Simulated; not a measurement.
## Magnetic state of TiBe2 from several starts

Aim: find out whether TiBe2 carries moments, and which collinear order costs least.

Method: PBEsol; plane-wave spin-polarised DFT, collinear, default PAW files, self-consistent single point.

## Step 1: The starting structure

It takes space group Fd-3m (No. 227, cubic). Conventional cell: a = 6.438 Å, b = 6.438 Å, c = 6.438 Å, α = 90.00°, β = 90.00°, γ = 90.00°. Nearest to Ti lie 12 Be at 2.67 Å and 4 Ti at 2.79 Å. Nearest to Be lie 6 Be at 2.28 Å and 6 Ti at 2.67 Å. Farther neighbours are not listed.

As a file:

```cif
data_structure
_symmetry_space_group_name_H-M 'P 1'
_symmetry_Int_Tables_number 1
_cell_length_a 4.5522
_cell_length_b 4.5522
_cell_length_c 4.5522
_cell_angle_alpha 60.000
_cell_angle_beta 60.000
_cell_angle_gamma 60.000
_cell_volume 66.70
loop_
_atom_site_label
_atom_site_type_symbol
_atom_site_fract_x
_atom_site_fract_y
_atom_site_fract_z
_atom_site_occupancy
Ti1 Ti 0.25000 0.25000 0.25000 1
Ti2 Ti 0.00000 0.00000 0.00000 1
Be3 Be 0.62500 0.12500 0.62500 1
Be4 Be 0.62500 0.62500 0.12500 1
Be5 Be 0.12500 0.62500 0.62500 1
Be6 Be 0.62500 0.62500 0.62500 1
```

## Step 2: Run 1 (ferro ++)

The first start has every moment pointing the same way.

Input file input.yaml:

```yaml
crystal:
  lattice:
    - [0.0, 3.2188595323, 3.2188595323]
    - [3.2188595323, 0.0, 3.2188595323]
    - [3.2188595323, 3.2188595323, 0.0]
  atoms:
    - { symbol: Ti, position: [0.25, 0.25, 0.25], spin: 1.0 }
    - { symbol: Ti, position: [0.0, 0.0, 0.0], spin: 1.0 }
    - { symbol: Be, position: [0.625, 0.125, 0.625] }
    - { symbol: Be, position: [0.625, 0.625, 0.125] }
    - { symbol: Be, position: [0.125, 0.625, 0.625] }
    - { symbol: Be, position: [0.625, 0.625, 0.625] }
magnetization:
  spin_polarized: true
kpoints:
  mp_grid: { grid: [12, 12, 12] }
hamiltonian:
  xc: pbesol
scf:
  occupations: { method: fermi_dirac, width: 0.1 }
  lower_state_search: "off"
checkpoint:
  write: ground.run
  compress: false
  write_wavefunctions: false
  write_every: 100000
```

Run with:

```bash
dft run input.yaml --threads 4 --pin off --max-ram 8192MiB --backend cpu --events-out ev --progress --plain --runs-dir out
```

Numbers of over 12 decimals in the logs are rounded to 6 here.

What it wrote:

```text
Engine: dft, x86_64-unknown-linux-gnu
Pseudopotentials: kind: paw
Pseudopotential: Ti, paw, valence charge 12, recommended cutoff 420 eV (normal), Ti.paw
Pseudopotential: Be, paw, valence charge 2, recommended cutoff 420 eV (normal), Be.paw
Functional definition: PBEsol
  exchange = pbesol_x
  correlation = pbesol_c
Crystal: 6 atoms, lattice volume = 66.702 Å³
Basis set: ecut = 420 eV, 1291 PW (Γ)
Bands: 23, of which v1, the nominal top of the filled ones, is band 16 counted from 1 (15 counted from 0)
Symmetry: 48 space group operations
Space group: Fd-3m (ITA 227), of the structure as read, at distance tolerance 4.1e-5 Å
Magnetic group: BNS 227.128 (UNI 1630), of the structure as read, at distance tolerance 4.1e-5 Å
k-points: 72 of 1728
Non-local potential: Ti, projectors of the file, l = 0: 3, l = 1: 2, l = 2: 3, l = 3: 1
Non-local potential: Be, projectors of the file, l = 0: 2, l = 1: 2, l = 2: 1
PAW form: soft (Blöchl's): semilocal exchange-correlation on the pseudo side does not see the compensation charge
PAW frozen core: Ti, regenerated for the run's functional, and the local potential with it (the file was generated under x = pbe(κ = 0.804, μ = 0.219515), c = pbe(β = 0.066725))
PAW frozen core: Be, regenerated for the run's functional, and the local potential with it (the file was generated under x = pbe(κ = 0.804, μ = 0.219515), c = pbe(β = 0.066725))
PAW one-centre angular grid: Ti, 590 points (default); XC on 64 Gauss nodes
PAW one-centre angular grid: Be, 110 points (default); XC on 64 Gauss nodes
Initial density: superposition of atomic densities (chi_scale 0.1, normalization cell)
Starting moments: Σ|m| = 2 μB on 2 of 6 sites
Initial wavefunctions: pseudopotential atomic-orbital guess
Functional: x = pbesol(κ = 0.804, μ = 0.123457), c = pbesol(β = 0.046)
SCF iter   1: F=—  HF=-5311.533595 eV  |F-HF|=—  |Δ(HF+E_count)|=         —  Δρ=6.67e-2 (↑6.67e-2 ↓1.70e-2)  dr2=6.66e0  dr2_m=6.17e-1  M=1.178 μB ∫|m|=1.178 μB  β_m=0.30  ethr=3.10e-3  ⟨swp⟩=5.2  Hψ=14752  notcnv=0
preconditioner: auto → Kerker (q_TF=auto, 2.414 Å⁻¹)  [metal: Δε(μ)=0.002 eV  Ē_g=5.523 eV  σ=0.100 eV  W_gap=0.00  n_scr=14 (ndim 8)  ℏωp=18.2 eV  f_vac=0.000  D(μ)=4.42/eV (n_scr^D=58)]
spin=Collinear: Kerker preconditioning applied to the charge; magnetization (m = ρ↑ − ρ↓) channel mixes plain (no charge-response kernel on spin).
SCF iter   2: F=—  HF=-5310.501154 eV  |F-HF|=—  |Δ(HF+E_count)|=    1.03e0  Δρ=3.25e-2 (↑3.25e-2 ↓1.29e-2)  dr2=1.36e0  dr2_m=2.23e-1  M=1.356 μB ∫|m|=1.357 μB  β_m=0.30  ethr=3.10e-3  ⟨swp⟩=3.1  Hψ=7593  notcnv=0  defer=41
SCF iter   3: F=—  HF=-5310.308838 eV  |F-HF|=—  |Δ(HF+E_count)|=   1.92e-1  Δρ=1.55e-2 (↑7.80e-3 ↓1.55e-2)  dr2=4.64e-2  dr2_m=6.84e-2  M=1.540 μB ∫|m|=1.544 μB  β_m=0.30  ethr=3.10e-3  ⟨swp⟩=2.5  Hψ=5220  notcnv=0  defer=41
SCF iter   4: F=—  HF=-5310.359312 eV  |F-HF|=—  |Δ(HF+E_count)|=   5.05e-2  Δρ=1.42e-2 (↑1.42e-2 ↓5.36e-3)  dr2=1.57e-1  dr2_m=4.88e-2  M=1.505 μB ∫|m|=1.510 μB  β_m=0.30  ethr=1.45e-4  ⟨swp⟩=2.2  Hψ=7546  notcnv=0  defer=19
SCF iter   5: F=—  HF=-5310.346128 eV  |F-HF|=—  |Δ(HF+E_count)|=   1.32e-2  Δρ=5.89e-3 (↑5.06e-3 ↓5.89e-3)  dr2=4.05e-3  dr2_m=1.79e-2  M=1.592 μB ∫|m|=1.599 μB  β_m=1.00  ethr=1.45e-4  ⟨swp⟩=2.1  Hψ=5957  notcnv=0  defer=17
SCF iter   6: F=—  HF=-5310.365329 eV  |F-HF|=—  |Δ(HF+E_count)|=   1.92e-2  Δρ=2.02e-3 (↑2.02e-3 ↓1.94e-3)  dr2=1.36e-4  dr2_m=2.34e-3  M=1.726 μB ∫|m|=1.736 μB  β_m=1.00  ethr=1.27e-5  ⟨swp⟩=2.0  Hψ=5993  notcnv=0  defer=13
SCF iter   7: F=—  HF=-5310.370902 eV  |F-HF|=—  |Δ(HF+E_count)|=   5.57e-3  Δρ=1.58e-3 (↑1.58e-3 ↓1.46e-3)  dr2=2.19e-5  dr2_m=1.41e-3  M=1.824 μB ∫|m|=1.836 μB  β_m=1.00  ethr=4.24e-7  ⟨swp⟩=2.3  Hψ=5984  notcnv=0  defer=13
SCF iter   8: F=—  HF=-5310.373156 eV  |F-HF|=—  |Δ(HF+E_count)|=   2.25e-3  Δρ=9.87e-4 (↑9.87e-4 ↓9.60e-4)  dr2=1.59e-5  dr2_m=5.75e-4  M=1.886 μB ∫|m|=1.898 μB  β_m=1.00  ethr=6.83e-8  ⟨swp⟩=2.6  Hψ=6215  notcnv=0  defer=13
SCF iter   9: F=—  HF=-5310.374211 eV  |F-HF|=—  |Δ(HF+E_count)|=   1.06e-3  Δρ=6.37e-4 (↑5.82e-4 ↓6.37e-4)  dr2=8.01e-6  dr2_m=2.26e-4  M=1.924 μB ∫|m|=1.937 μB  β_m=1.00  ethr=4.97e-8  ⟨swp⟩=2.3  Hψ=5981  notcnv=0  defer=13
SCF iter  10: F=—  HF=-5310.374844 eV  |F-HF|=—  |Δ(HF+E_count)|=   6.32e-4  Δρ=4.69e-4 (↑4.69e-4 ↓3.85e-4)  dr2=8.82e-6  dr2_m=1.11e-4  M=1.949 μB ∫|m|=1.963 μB  β_m=0.30  ethr=2.50e-8  ⟨swp⟩=2.0  Hψ=5923  notcnv=0  defer=13
Mixer restart at iter 10: flushing history
spin-set hold released at iteration 10 (site moments contracting): the magnetisation degrees of freedom join the quasi-Newton model from the next iteration; the mixer history was flushed
SCF iter  11: F=—  HF=-5310.375294 eV  |F-HF|=—  |Δ(HF+E_count)|=   4.50e-4  Δρ=4.82e-4 (↑4.82e-4 ↓3.99e-4)  dr2=8.91e-6  dr2_m=1.18e-4  M=1.957 μB ∫|m|=1.971 μB  β_m=0.57  ethr=2.50e-8  ⟨swp⟩=2.0  Hψ=5552  notcnv=0  defer=13
SCF iter  12: F=—  HF=-5310.375967 eV  |F-HF|=—  |Δ(HF+E_count)|=   6.74e-4  Δρ=3.17e-4 (↑3.14e-4 ↓3.17e-4)  dr2=1.48e-6  dr2_m=6.03e-5  M=1.988 μB ∫|m|=2.002 μB  β_m=0.82  ethr=2.50e-8  ⟨swp⟩=2.3  Hψ=6043  notcnv=0  defer=13
SCF iter  13: F=—  HF=-5310.376068 eV  |F-HF|=—  |Δ(HF+E_count)|=   1.01e-4  Δρ=1.52e-4 (↑1.52e-4 ↓3.91e-5)  dr2=2.00e-5  dr2_m=4.17e-6  M=2.011 μB ∫|m|=2.025 μB  β_m=0.69  ethr=4.62e-9  ⟨swp⟩=3.1  Hψ=6776  notcnv=0  defer=13
SCF iter  14: F=—  HF=-5310.376069 eV  |F-HF|=—  |Δ(HF+E_count)|=   7.70e-7  Δρ=2.06e-5 (↑1.60e-5 ↓2.06e-5)  dr2=8.45e-7  dr2_m=7.28e-8  M=2.015 μB ∫|m|=2.030 μB  β_m=0.65  ethr=4.62e-9  ⟨swp⟩=2.0  Hψ=5902  notcnv=0  defer=13
iter 15 did not close the SCF: its close was put off for a magnetic moment that had not settled (scf_convergence_deferred on its scf_iter line)
SCF iter  15: F=-5310.376069 eV  HF=-5310.376069 eV  |F-HF|=1.41e-8  |Δ(HF+E_count)|=   6.64e-8  Δρ=5.72e-6 (↑5.61e-6 ↓5.72e-6)  dr2=2.18e-8  dr2_m=1.48e-8  M=2.016 μB ∫|m|=2.030 μB  β_m=0.82  ethr=3.13e-10  ⟨swp⟩=1.0  Hψ=8818  notcnv=0
SCF iter  16: F=-5310.376069 eV  HF=-5310.376069 eV  |F-HF|=1.54e-10  |Δ(HF+E_count)|=   3.26e-8  Δρ=6.41e-7 (↑6.15e-7 ↓6.41e-7)  dr2=6.98e-10  dr2_m=1.08e-10  M=2.016 μB ∫|m|=2.031 μB  ethr=6.81e-11  ⟨swp⟩=1.0  Hψ=9095  notcnv=0
SCF 1 converged in 16 iterations: F = -5310.376069 eV  dr2 = 6.98e-10
  greatest PAW one-centre occupation: 0.999 electrons in one spin orbital (limit 2), on the Ti atom at site 1 (counted from 0), in its partial waves of l = 0
SCF converged after 16 iterations
Magnetization: 2.0161 μB (17.0081 up, 14.9919 down)
Absolute magnetization: 2.0309 μB (∫|ρ↑−ρ↓|, with the PAW one-centre terms)
Spin contamination: 0.0264 ħ² per cell (⟨S²⟩ above its minimum at these occupations)
Per-site moments (μB) at R_I (Å): [(0.686989, 1.100937), (0.686989, 1.100937), (0.015361, 0.938882), (0.015361, 0.938882), (0.015361, 0.938882), (0.015361, 0.938882)]
Free energy (F): -5310.376069 eV
Harris-Foulkes:  -5310.376069 eV  (|F-HF|=1.54e-10)
Internal energy: -5310.250139 eV  (E = F + TS)
E sigma→0 (E₀):  -5310.313104 eV
Entropy (-TS):   -0.125930 eV (-20.988 meV/atom)
Fermi energy:    10.002919 eV
--- Per-component energies (eV) ---
  E_band       = -335.305867
  E_kinetic    = 625.860424
  E_local      = -2116.191704  (includes V_loc(G=0)·N_el)
  E_nonlocal   = 36.507333
  E_hartree    = 895.482248
  E_xc         = -271.749201
  E_vxc        = -326.054657  (∫ρ·V_xc dr)
  E_paw        = -2273.995595  (= ΣΔE_a)
  E_vpaw       = -346.390903  (= ΣTr[D̂ρ^β])
  E_aug_tail   = 0.000226  (compensation charges beyond the density's cutoff)
  E_ewald      = -2206.480763
  E_core_change = 0.316894  (= ΣΔE_core)
  E_smearing   = -0.125930  (= −TS)
  E_closure    = 0.000000  (closes the sum)
  Σ components = -5310.376069   (vs F -5310.376069, Δ=0.00e0)
```

It took 6.9 s on 4 threads of Intel Xeon Platinum 8488C (Sapphire Rapids), shared host; peak memory 0.52 GiB; 21 s of CPU time.

In the SCF lines HF is the Harris–Foulkes energy and dr2 the Hartree energy of the density residual, in eV; the loop may stop once dr2 is under the threshold and the program's other checks hold. Hψ counts applications of the Hamiltonian.

Site moment by atom:

| atom | site moment (μB) |
| --- | --- |
| Ti1 | 0.687 |
| Ti2 | 0.687 |
| Be3 | 0.015 |
| Be4 | 0.015 |
| Be5 | 0.015 |
| Be6 | 0.015 |

The run ends ferromagnetic, with moments up to 0.687 μB.

## Step 3: Order 2, typed as antiferro +−

Now an order with opposed moments, at the same cutoff and smearing.

Changes to input.yaml since step 2:

```diff
@@ -7,3 +7,3 @@
     - { symbol: Ti, position: [0.25, 0.25, 0.25], spin: 1.0 }
-    - { symbol: Ti, position: [0.0, 0.0, 0.0], spin: 1.0 }
+    - { symbol: Ti, position: [0.0, 0.0, 0.0], spin: -1.0 }
     - { symbol: Be, position: [0.625, 0.125, 0.625] }
```

What it wrote:

```text
[...]
Crystal: 6 atoms, lattice volume = 66.702 Å³
Basis set: ecut = 420 eV, 1291 PW (Γ)
Bands: 23, of which v1, the nominal top of the filled ones, is band 16 counted from 1 (15 counted from 0)
Symmetry: 24 space group operations
[...]
k-points: 72 of 1728 (time reversal used)
[...]
Starting moments: Σ|m| = 2 μB on 2 of 6 sites
Starting magnetic order: antiferromagnet; an inversion exchanges its spin sublattices: spin-degenerate at every k-point
[...]
SCF iter   1: F=—  HF=-5311.466341 eV  |F-HF|=—  |Δ(HF+E_count)|=         —  Δρ=5.33e-2 (↑5.33e-2 ↓5.33e-2)  dr2=6.90e0  dr2_m=8.75e-1  M=0.000 μB ∫|m|=0.553 μB  β_m=0.30  ethr=3.10e-3  ⟨swp⟩=5.2  Hψ=14758  notcnv=0
[...]
SCF iter  19: F=-5310.316874 eV  HF=-5310.316874 eV  |F-HF|=3.64e-12  |Δ(HF+E_count)|=  5.98e-10  Δρ=1.12e-7 (↑9.01e-8 ↓1.12e-7)  dr2=9.12e-13  dr2_m=6.22e-12  M=0.000 μB ∫|m|=0.000 μB  ethr=1.00e-12  ⟨swp⟩=1.0  Hψ=9350  notcnv=0
WARN: the starting moments were not kept: the SCF closed with an absolute magnetisation of 2.6e-5 μB, where they sum to 2 μB in size (2 sites). That is at most 0.1 of that sum. Measured as dr2_m measures the in/out step, that magnetisation stands 1.0e-10 eV from none, at or under the dr2_threshold of 1.0e-7 eV: it is no larger than a step whose dr2_m would equal this threshold. The system may hold no moment; this SCF [...]
SCF 1 converged in 19 iterations: F = -5310.316874 eV  dr2 = 9.12e-13
[...]
SCF converged after 19 iterations
Magnetization: 0.0000 μB (16.0000 up, 16.0000 down)
Absolute magnetization: 0.0000 μB (∫|ρ↑−ρ↓|, with the PAW one-centre terms)
[...]
Per-site moments (μB) at R_I (Å): [(9.273544339064326e-6, 1.100937), (8.019752837983057e-6, 1.100937), (3.051060295985158e-7, 0.938882), (3.05106029740604e-7, 0.938882), (3.0510602972776346e-7, 0.938882), (3.0510602970032213e-7, 0.938882)]
Free energy (F): -5310.316874 eV
[...]
Internal energy: -5310.085090 eV  (E = F + TS)
E sigma→0 (E₀):  -5310.200982 eV
Entropy (-TS):   -0.231783 eV (-38.631 meV/atom)
Fermi energy:    9.941112 eV
[...]
```

Wall time 9.8 s (4 threads); peak memory 0.52 GiB; 36 s of CPU time.

The site moment vanishes on all atoms.

The run ends non-magnetic by the rule used here (no moment over 0.15 μB; the largest is 0.000), 9.87 meV an atom above the first run in free energy.

## Step 4: Run 3 (antiferro q=(0,1/2,1/2) +−+−)

Wavevectors q are in fractions of the reciprocal vectors of the first cell as typed.

The cell is doubled to 12 atoms to hold this order.

input.yaml, the sections that differ from step 3:

```yaml
crystal:
  lattice:
    - [0.0, 3.2188595323, 3.2188595323]
    - [6.4377190646, 0.0, 6.4377190646]
    - [6.4377190646, 3.2188595323, 3.2188595323]
  atoms:
    - { symbol: Ti, position: [0.25, 0.0, 0.25], spin: 1.0 }
    - { symbol: Ti, position: [0.25, 0.5, 0.25], spin: -1.0 }
    - { symbol: Ti, position: [0.0, 0.0, 0.0], spin: 1.0 }
    - { symbol: Ti, position: [0.0, 0.5, 0.0], spin: -1.0 }
    - { symbol: Be, position: [0.625, 0.75, 0.625] }
    - { symbol: Be, position: [0.625, 0.25, 0.625] }
    - { symbol: Be, position: [0.625, 0.25, 0.125] }
    - { symbol: Be, position: [0.625, 0.75, 0.125] }
    - { symbol: Be, position: [0.125, 0.0, 0.625] }
    - { symbol: Be, position: [0.125, 0.5, 0.625] }
    - { symbol: Be, position: [0.625, 0.0, 0.625] }
    - { symbol: Be, position: [0.625, 0.5, 0.625] }
kpoints:
  mp_grid: { grid: [12, 6, 12] }
# magnetization, hamiltonian, scf, checkpoint: as in step 3
```

What it wrote:

```text
[...]
Crystal: 12 atoms, lattice volume = 133.403 Å³
Basis set: ecut = 420 eV, 2589 PW (Γ)
Bands: 46, of which v1, the nominal top of the filled ones, is band 32 counted from 1 (31 counted from 0)
Symmetry: 8 space group operations
[...]
k-points: 172 of 864
[...]
Starting moments: Σ|m| = 4 μB on 4 of 12 sites
[...]
Free energy (F): -10620.641918 eV
[...]
Internal energy: -10620.223890 eV  (E = F + TS)
E sigma→0 (E₀):  -10620.432904 eV
Entropy (-TS):   -0.418027 eV (-34.836 meV/atom)
Fermi energy:    9.948919 eV
[...]
[key lines of the parts left out:]
SCF converged after 16 iterations
Magnetization: 0.0000 μB (32.0000 up, 32.0000 down)
```

It took 30 s on 4 threads; peak memory 1.5 GiB; 1.9 min of CPU time.

Site moment by atom:

| atom | site moment (μB) |
| --- | --- |
| Ti1 | 0.266 |
| Ti2 | -0.266 |
| Ti3 | 0.266 |
| Ti4 | -0.266 |
| Be5 | 0.000 |
| Be6 | 0.000 |
| Be7 | 0.000 |
| Be8 | 0.000 |
| Be9 | -0.004 |
| Be10 | 0.004 |
| Be11 | -0.004 |
| Be12 | 0.004 |

The run ends antiferromagnetic, with moments up to 0.266 μB, 9.18 meV an atom above the first run in free energy.

## Step 5: Start 4: antiferro q=(0,0,1/2) +−+−

The density is converged from the given moments; the state reached depends on that start.

The cell is doubled to 12 atoms to hold this order.

This run holds the same structure in another cell (b 9.104 → 4.552 Å, c 7.885 → 9.104 Å, α 30.0 → 60.0°, β 54.7 → 60.0°).

input.yaml, the sections that differ from step 4:

```yaml
crystal:
  lattice:
    - [0.0, 3.2188595323, 3.2188595323]
    - [3.2188595323, 0.0, 3.2188595323]
    - [6.4377190646, 6.4377190646, 0.0]
  atoms:
    - { symbol: Ti, position: [0.25, 0.25, 0.125], spin: 1.0 }
    - { symbol: Ti, position: [0.25, 0.25, 0.625], spin: -1.0 }
    - { symbol: Ti, position: [0.0, 0.0, 0.0], spin: 1.0 }
    - { symbol: Ti, position: [0.0, 0.0, 0.5], spin: -1.0 }
    - { symbol: Be, position: [0.625, 0.125, 0.3125] }
    - { symbol: Be, position: [0.625, 0.125, 0.8125] }
    - { symbol: Be, position: [0.625, 0.625, 0.0625] }
    - { symbol: Be, position: [0.625, 0.625, 0.5625] }
    - { symbol: Be, position: [0.125, 0.625, 0.3125] }
    - { symbol: Be, position: [0.125, 0.625, 0.8125] }
    - { symbol: Be, position: [0.625, 0.625, 0.3125] }
    - { symbol: Be, position: [0.625, 0.625, 0.8125] }
kpoints:
  mp_grid: { grid: [12, 12, 6] }
# magnetization, hamiltonian, scf, checkpoint: as in step 4
```

What it wrote:

```text
[...]
Crystal: 12 atoms, lattice volume = 133.403 Å³
Basis set: ecut = 420 eV, 2599 PW (Γ)
Bands: 46, of which v1, the nominal top of the filled ones, is band 32 counted from 1 (31 counted from 0)
Symmetry: 12 space group operations
[...]
k-points: 98 of 864
[...]
Starting moments: Σ|m| = 4 μB on 4 of 12 sites
[...]
Free energy (F): -10620.693220 eV
[...]
Internal energy: -10620.353987 eV  (E = F + TS)
E sigma→0 (E₀):  -10620.523603 eV
Entropy (-TS):   -0.339233 eV (-28.269 meV/atom)
Fermi energy:    9.963027 eV
[...]
[key lines of the parts left out:]
SCF converged after 16 iterations
Magnetization: 0.0000 μB (32.0000 up, 32.0000 down)
```

It took 17 s on 4 threads; peak memory 1 GiB.

The run ends antiferromagnetic, with moments up to 0.522 μB, 4.91 meV an atom above the first run in free energy.

## Step 6: Energies of the orders

Lowest of the starts tried; no proof of the ground state; «order kept» is no where a typed moment turned over or fell under 0.15 μB. Ranking, by row:

| typed order | final state | order kept | energy over the lowest (meV an atom) | energy (meV a magnetic atom) | largest moment (μB) | net moment (μB a cell) | atoms |
| --- | --- | --- | --- | --- | --- | --- | --- |
| ferro ++ | ferromagnetic | yes | 0 | 0 | 0.687 | 2.016 | 6 |
| antiferro q=(0,0,1/2) +-+- | antiferromagnetic | yes | 4.91 | 14.73 | 0.522 | 0 | 12 |
| antiferro q=(0,1/2,1/2) +-+- | antiferromagnetic | yes | 9.185 | 27.55 | 0.266 | 0 | 12 |
| antiferro +- | non-magnetic | no | 9.866 | 29.6 | 0 | 0 | 6 |

## Step 7: Check by the couplings

Couplings from a run on the lowest state (constrained moments), the nearest shells, then any above a tenth of the largest J:

| pair | distance (Å) | mean J (meV) | range within the shell (meV) |
| --- | --- | --- | --- |
| Ti–Ti | 2.79 | 19.9 | 0 |
| Ti–Ti | 4.55 | -1.88 | 0 |
| Ti–Ti | 5.34 | -0.370 | 0 |
| Ti–Ti | 6.44 | 0.0247 | 0 |
| Ti–Ti | 7.02 | -0.0702 | 0 |
| Ti–Ti | 7.88 | 0.106 | 0 |
| Ti–Ti | 8.36 | -0.125 | 0.12 |
| Ti–Ti | 9.10 | -0.0551 | 0 |

With E = −Σ J e·e over ordered pairs, summed pair by pair out to 11.15 Å, the orders cost (meV a magnetic atom):

| typed order | self-consistent | from the couplings |
| --- | --- | --- |
| ferro ++ | 0.0 | 0.0 |
| antiferro q=(0,0,1/2) +-+- | 14.7 | 7.5 |
| antiferro q=(0,1/2,1/2) +-+- | 27.6 | 45.1 |

## Step 8: Outcome

```json
{
  "lowest state found": "ferromagnetic (typed ferro ++)",
  "largest site moment in that state": "0.687 μB",
  "net moment a cell in that state": "2.02 μB",
  "next state": "antiferromagnetic, 14.7 meV a magnetic atom higher"
}
```

**Reading.** Of the runs that finished, the ferromagnetic state from the start «ferro ++» lies lowest, with moments up to 0.687 μB, 15 meV a magnetic atom below the next, an antiferromagnetic state. 1 of 4 starts lost or turned typed moments, so their energies belong to the state reached, not the one typed. The couplings rank the orders as the self-consistent runs do; the largest miss is 17.5 meV, on an order at 27.6 meV. These are free energies at a smearing of 0.1 eV; extrapolated to zero width the step to the next state is 25.7 meV a magnetic atom.

To bear in mind: Only free energies at a smearing of 0.1 eV are compared; with states at the Fermi level the differences shift at zero width. Only 4 distinct end states were reached, which is no proof of the ground state: further patterns and wavevectors are not in the ranking. The cell is a computed entry of a database, at its computed volume; whether it is the phase that this substance takes at low temperature was not checked, so the results belong to this structure alone. The program's own search for lower states was off in the run that this rests on.

[Logs and program files are shortened in this print: banners, set-up blocks, solver, clock and traceback lines can be left out without a mark of their own.]

[Logs are printed without paths, hosts, clocks, repeated set-up lines and the standing remarks that a program may print on its own settings, such as how far it seeks lower states.]

[Hosts, paths, dates, database ids (printed as entryN), source tags and the programs' standing remarks are cut or masked in the printed files.]

[Where a cell is said to come from a database of computed structures, the database is the Materials Project.]
